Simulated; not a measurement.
# The interstitial Mg_i (void) in LiF (Fm-3m) at charge +1, part 2 of 2

One charge state (+1) of a interstitial in LiF (Fm-3m), run in a cell of 54 host atoms with 1 Mg put in.

Plane-wave PAW DFT, PBEsol; relaxation and single points of a defect supercell at fixed charge in a uniform background.

So far: Starting point; Geometry, PBEsol.

## Step 3: Single point on the relaxed structure

Level of this step: plane-wave PAW DFT, PBEsol; single point of a charged defect supercell on the structure relaxed with PBEsol; PAW set soft_1.

The relaxed structure is kept and the sampling changed to a 2×2×2 shifted mesh. This run also reports how far each state near the gap is spread, and the spin density at the nuclei.

The sampling is now a 2×2×2 shifted mesh.

Input file qp1_M1.point/input.yaml:

```yaml
crystal:
  checkpoint: "../qp1_M1.relax.run"
  host: checkpoint
total_charge: 1
basis:
  ecutwfc: 420
  xc_grid: 2
hamiltonian:
  xc: pbesol
  pseudopotentials: { kind: paw, paw: { folder: soft_1 }, xc_functional: pbe }
kpoints:
  mp_grid: { grid: [2, 2, 2], shift: [0.5, 0.5, 0.5] }
magnetization:
  spin_polarized: true
  initial_magnetization: 1
  spin_locking: { lock_magnetization: hard }
scf:
  occupations: { method: fermi_dirac, width: 0.01 }
  max_iter: 60
output:
  forces: true
  eigenvalues: true
  charged_corrections:
    epsilon: 2.09
    static_epsilon: 9.46
    defect_position: [0.083333, 0.75, 0.75]
  eigenstates: { localisation: true }
  populations: true
  efg: {}
checkpoint:
  read: "../qp1_M1.relax.run"
  write: "../qp1_M1.point.run"
  compress: false
  write_wavefunctions: false
  write_every: 100000
```

Started as:

```console
$ dft run input.yaml --threads 4 --pin off --max-ram 7536MiB --backend cpu --events-out ev --progress --plain --runs-dir out
```

Numbers of over 12 decimals in the logs are rounded to 6 here.

Output:

```text
[...]
crystal.checkpoint: the structure is that of <dir>, a `relax` run, at its step 32: its result, under pbesol at a charge of 1 e; 55 atoms read, 0 with a starting moment; crystal.structure_sha256 for this input is
[...]
Crystal: 55 atoms, lattice volume = 434.138 Å³
Basis set: ecut = 420 eV, 8441 PW (Γ), exchange–correlation on 120×120×120 points (8 copies of the dense FFT grid, shifted against one another)
Bands: 195, of which v1, the nominal top of the filled ones, is band 140 counted from 1 (139 counted from 0)
Symmetry: 1 space group operations
[...]
k-points: 4 of 8 (time reversal used)
[...]
Stability of the state it starts from, as read at its close in the collinear treatment: not read negative (Ritz values of 1 − χ₀K, real part plus size of imaginary part, from 1.1 to 1.2, by its mixing steps under no symmetry); [...]
Starting moments: Σ|m| = 1 μB on 55 of 55 sites; this step starts from the density that it was given
[...]
iter 1 solved again at ethr=1.72e-6 eV; its pass at ethr=3.10e-3 eV (dr2=4.79e-3 eV) is discarded
[...]
SCF iter   8: F=-29090.449323 eV  HF=-29090.449323 eV  |F-HF|=7.68e-10  |Δ(HF+E_count)|=   1.29e-8  Δρ=4.10e-7 (↑4.10e-7 ↓4.09e-7)  dr2=1.97e-9  dr2_m=8.93e-11  M=1.000 μB ∫|m|=1.020 μB  ethr=6.94e-12  ⟨swp⟩=3.6  Hψ=3523  notcnv=0
SCF 1 converged in 8 iterations: F = -29090.449323 eV  dr2 = 1.97e-9
[...]
SCF converged after 8 iterations
[...]
Magnetization: 1.0000 μB (140.0000 up, 139.0000 down)
Absolute magnetization: 1.0206 μB (∫|ρ↑−ρ↓|, with the PAW one-centre terms)
[...]
Per-site moments (μB) at R_I (Å): [(0.000383768, 0.813450), (0.000193848, 0.795391), (0.000976153, 0.792318), [... 52 left out ...]
Free energy (F): -29090.449323 eV
[...]
Internal energy: -29090.449323 eV  (E = F + TS)
E sigma→0 (E₀):  -29090.449323 eV
Fermi energy:    9.499092 (↑ 9.989154, ↓ 5.656913) eV
[...]
--- Forces (eV/Å), atoms counted from 1 ---
  atom   1  Li    -0.00613682     0.00067469    -0.00645979
  atom   2  F      0.00708405    -0.00981494     0.00790281
  [... 2 atoms left out ...]
  atom   5  Li    -0.01512512     0.00342174     0.00256138
  [... 2 atoms left out ...]
  atom   8  F     -0.00379434    -0.00536421     0.00040429
  [... 3 atoms left out ...]
  atom  12  F      0.00554147     0.00921419    -0.02334923
  atom  13  Li     0.00278177     0.00006892    -0.00113930
  [... 2 atoms left out ...]
  atom  16  F      0.04326583    -0.05242994    -0.03793867
  atom  17  Li    -0.00162579     0.00292305     0.01020957
  atom  18  F      0.01826567     0.00555705    -0.00577691
  [... 11 atoms left out ...]
  atom  30  F      0.01819161     0.03669670    -0.01946807
  [... 23 atoms left out ...]
  atom  54  F     -0.00220785    -0.00269959     0.00840622
  atom  55  Mg    -0.05869994    -0.02107519     0.06387774
  max |Σ_I F_I| component: 5.66e-6 eV/Å
--- PAW observables at the nuclei: V_zz in 10²¹ V/m², potentials from the cell's mean, atoms counted from 1 ---
  [... 8 lines on atoms farther from the defect left out ...]
  atom   5  Li V_zz =    +0.076415   η = 0.5288   by run symmetry: allowed
            electrostatic potential = -167.123382 V   contact ρ = 93.038708 e/Å³   contact ρ_s (e/Å³): all electrons +0.019321, valence +0.019177
  [... 4 lines on atoms farther from the defect left out ...]
  atom   8  F  V_zz =    -0.242768   η = 0.5254   by run symmetry: allowed
[...]
atom  12  F  V_zz =    +1.638176   η = 0.2309   by run symmetry: allowed
[...]
atom  13  Li V_zz =    +0.078337   η = 0.2647   by run symmetry: allowed
[...]
atom  16  F  V_zz =    +1.797855   η = 0.9303   by run symmetry: allowed
[...]
atom  17  Li V_zz =    +0.075961   η = 0.5265   by run symmetry: allowed
[...]
atom  18  F  V_zz =    +1.643198   η = 0.2411   by run symmetry: allowed
[...]
atom  30  F  V_zz =    -1.574340   η = 0.5195   by run symmetry: allowed
[...]
atom  54  F  V_zz =    -0.823253   η = 0.1586   by run symmetry: allowed
[...]
atom  55  Mg V_zz =    -0.835053   η = 0.0943   by run symmetry: allowed
[...]
--- Charged-cell corrections in eV (Makov–Payne, q = +1.000 e, ε = 2.090 of the electrons, 9.460 with the ions) ---
[...]
E_corr1          = +1.314032  (monopole, q²α_M/2εL)
  F Makov-Payne    = n/a  (the rows are of the electrons' constant alone; dft place-levels tells what screens the charge)
[...]
--- Band table (eV; the first three rows and the last of 8) ---
[...]
[... further k-points left out ...]
--- Löwdin populations: 55 sites ---
  site symbol       q [e]    m [muB]
     0     Li      2.2154     0.0004
     1      F      7.7206     0.0016
  [... 2 atoms left out ...]
     4     Li      2.2264     0.0052
  [... 2 atoms left out ...]
     7      F      7.7168     0.0006
  [... 3 atoms left out ...]
    11      F      7.7231     0.0091
    12     Li      2.2250     0.0033
  [... 2 atoms left out ...]
    15      F      7.7233     0.0236
    16     Li      2.2264     0.0051
    17      F      7.7231     0.0091
  [... 11 atoms left out ...]
    29      F      7.7162     0.0101
  [... 23 atoms left out ...]
    53      F      7.7134     0.0017
    54     Mg      8.5031     0.1768
  spilling = 0.006384 (of n_electrons = 279.000000)
```

It took 49 s on 4 threads of Arm Neoverse V2, shared host; peak memory 2 GiB; 3 min of CPU time.

Reading the cycles: dr2 is the Hartree energy of the density residual (eV), the measure of convergence; HF is the Harris–Foulkes estimate of the energy, which meets the free energy F at convergence.

Under PBEsol at a 2×2×2 shifted mesh the largest force component on this structure is 0.07 eV/Å.

From eigenstates.tsv, first k-point; energies on the run's zero. The participation number counts the atoms that a state is spread over, of 55; bands count from 0.

| spin | band | energy (eV) | occupation | participation | largest share on | share |
| --- | --- | --- | --- | --- | --- | --- |
| down | 133 | 1.202 | 1.00 | 18.5 | F40 | 0.10 |
| down | 134 | 1.225 | 1.00 | 15.6 | F54 | 0.18 |
| down | 135 | 1.257 | 1.00 | 18.7 | F54 | 0.11 |
| down | 136 | 1.280 | 1.00 | 15.0 | F36 | 0.15 |
| down | 137 | 1.343 | 1.00 | 17.7 | F22 | 0.11 |
| down | 138 | 1.406 | 1.00 | 9.2 | F32 | 0.22 |
| down | 139 | 9.906 | 0.00 | 20.7 | Mg55 | 0.13 |
| down | 140 | 11.208 | 0.00 | 43.1 | Li51 | 0.05 |
| down | 141 | 11.631 | 0.00 | 34.8 | Li51 | 0.08 |
| down | 142 | 11.781 | 0.00 | 40.4 | Li51 | 0.05 |
| down | 143 | 11.969 | 0.00 | 44.6 | F30 | 0.05 |
| up | 134 | 1.210 | 1.00 | 17.8 | F54 | 0.15 |
| up | 135 | 1.237 | 1.00 | 16.6 | F54 | 0.16 |
| up | 136 | 1.258 | 1.00 | 18.8 | F10 | 0.11 |
| up | 137 | 1.330 | 1.00 | 16.5 | F22 | 0.12 |
| up | 138 | 1.370 | 1.00 | 11.6 | F32 | 0.18 |
| up | 139 | 8.962 | 1.00 | 12.2 | Mg55 | 0.15 |
| up | 140 | 10.886 | 0.00 | 43.5 | F30 | 0.05 |
| up | 141 | 11.368 | 0.00 | 27.0 | Li51 | 0.10 |
| up | 142 | 11.551 | 0.00 | 33.5 | Li51 | 0.07 |
| up | 143 | 11.883 | 0.00 | 43.0 | F30 | 0.06 |
| up | 144 | 12.090 | 0.00 | 46.2 | F26 | 0.05 |

Under PBEsol at the first k-point of a 2×2×2 shifted mesh, the highest filled state is spin up, spread over 12 of 55 atoms, and the lowest empty one, 0.94 eV above it, is spin down, spread over 21 of 55 atoms.

Valence electrons by atom (Löwdin), nearest atoms first, with the excess over far atoms of the same element, which can also hold differences between inequivalent host sites (the log counts sites from 0):

| atom | distance from the centre (Å) | electrons | excess |
| --- | --- | --- | --- |
| Mg55 | 1.53 | 8.503 | - |
| F16 | 1.67 | 7.723 | 0.003 |
| F18 | 1.69 | 7.723 | 0.003 |
| F12 | 1.69 | 7.723 | 0.003 |
| Li13 | 1.78 | 2.225 | -0.008 |
| F54 | 1.83 | 7.713 | -0.007 |
| Li5 | 1.83 | 2.226 | -0.007 |
| Li17 | 1.83 | 2.226 | -0.007 |

The largest moments in the atoms' spheres: F34 0.04, F28 0.04, Mg55 0.04, F16 0.03, Li51 0.02, F32 0.02 μB.

Contact couplings A = (2/3) μ0 ge μB gN μN ρs / (2S h), for each element's most abundant magnetic isotope:

| atom | isotope | distance from the centre (Å) | contact spin density (e/Å³) | A (MHz) |
| --- | --- | --- | --- | --- |
| F28 | 19F | 3.39 | 2.34 | 1461.8 |
| F34 | 19F | 3.39 | 2.34 | 1460.5 |
| F16 | 19F | 1.67 | 1.57 | 978.7 |
| F32 | 19F | 4.38 | 0.912 | 568.3 |
| F18 | 19F | 1.69 | 0.314 | 195.6 |
| F12 | 19F | 1.69 | 0.311 | 193.8 |
| F30 | 19F | 3.25 | 0.252 | 157.0 |
| Mg55 | 25Mg | 1.53 | 3.51 | -142.6 |
| Li51 | 7Li | 3.90 | 0.353 | 90.8 |
| F50 | 19F | 3.33 | 0.135 | 84.0 |

From the caveats of place-levels on the PBEsol run of this state at a 2×2×2 shifted mesh, each cut to its opening words:

- charge +1 (1 μB): it parts from the run at its places by a charge that spreads by about 1.6 Å along one vector (1.2 Å or more is wide), by its potential at epsilon 2.09, taken [...]
- charge +1 (1 μB): its alignment with the host at atomic sites is doubtful: a part of the defect, Li at [0.6253, 0.5831, 0.5424], stands 3.77 Å off the defect's place or the [...]

## Step 4: Results

| Item | Value |
| --- | --- |
| charge | +1 |
| total moment | 1.00 μB, locked in the input |
| energy gained in the first finished relaxation of this state as set up | 9.08 eV, from the start as set up |
| largest displacement from the places given at the start | 2.03 Å |
| neighbours of Mg55 | F 1.96, F 1.97, F 1.97, F 2.12, F 2.18, F 2.18, Li 2.24 Å |
| highest filled state at the first k-point | spin up, spread over 12 of 55 atoms |
| lowest empty state at the first k-point | 0.94 eV above it, spin down, spread over 21 of 55 atoms |

What this shows: At charge +1 the cell relaxes by 9.08 eV from its start (a figure that depends in part on that start) in its first finished relaxation; after the last one (PBEsol) atoms stand up to 2.03 Å from the places given at the start; at the first k-point the highest filled state is spread over 12 of 55 atoms and the lowest empty one lies 0.94 eV above it. place-levels (PBEsol) holds charge +1 at 1 μB, and puts (+2/+1) at 5.80 eV and (+1/0) at 7.48 eV above the valence top, with a gap of 9.06 eV. The energy fell by 9.085 eV from the randomly displaced start; against the sites as typed, Li35 ends farthest off, by 2.03 Å, once the mean shift is taken out. Mg55 ends 1.53 Å from where it was put, so the defect's name tells the start alone. Against a neutral run at the same places, place-levels reads the difference in charge as wide (1.55 Å where it is widest against the cell, wide from 1.20 Å); the carrier so read can be that of either run. Under PBEsol the spin or a carrier reads as spread out; as far as it is, those hyperfine couplings shrink as the cell grows and aren't those of a centre alone. Keep in mind: the images are only 8.5 Å apart; PBEsol makes the gap too small and tends to spread out bound carriers.

[Logs are printed without paths, hosts, clocks, repeated set-up lines and the standing remarks that a program may print on its own settings, such as how far it seeks lower states.]

[Hosts, paths, dates, database ids (printed as entryN), source tags and the programs' standing remarks are cut or masked in the printed files.]

[A defect's name tells the site on which it was built; relaxed atoms can leave that site.]

[For some hosts the program warned that the k-mesh of the response run may be too coarse for force constants and the static dielectric constant; such warnings are not shown here.]
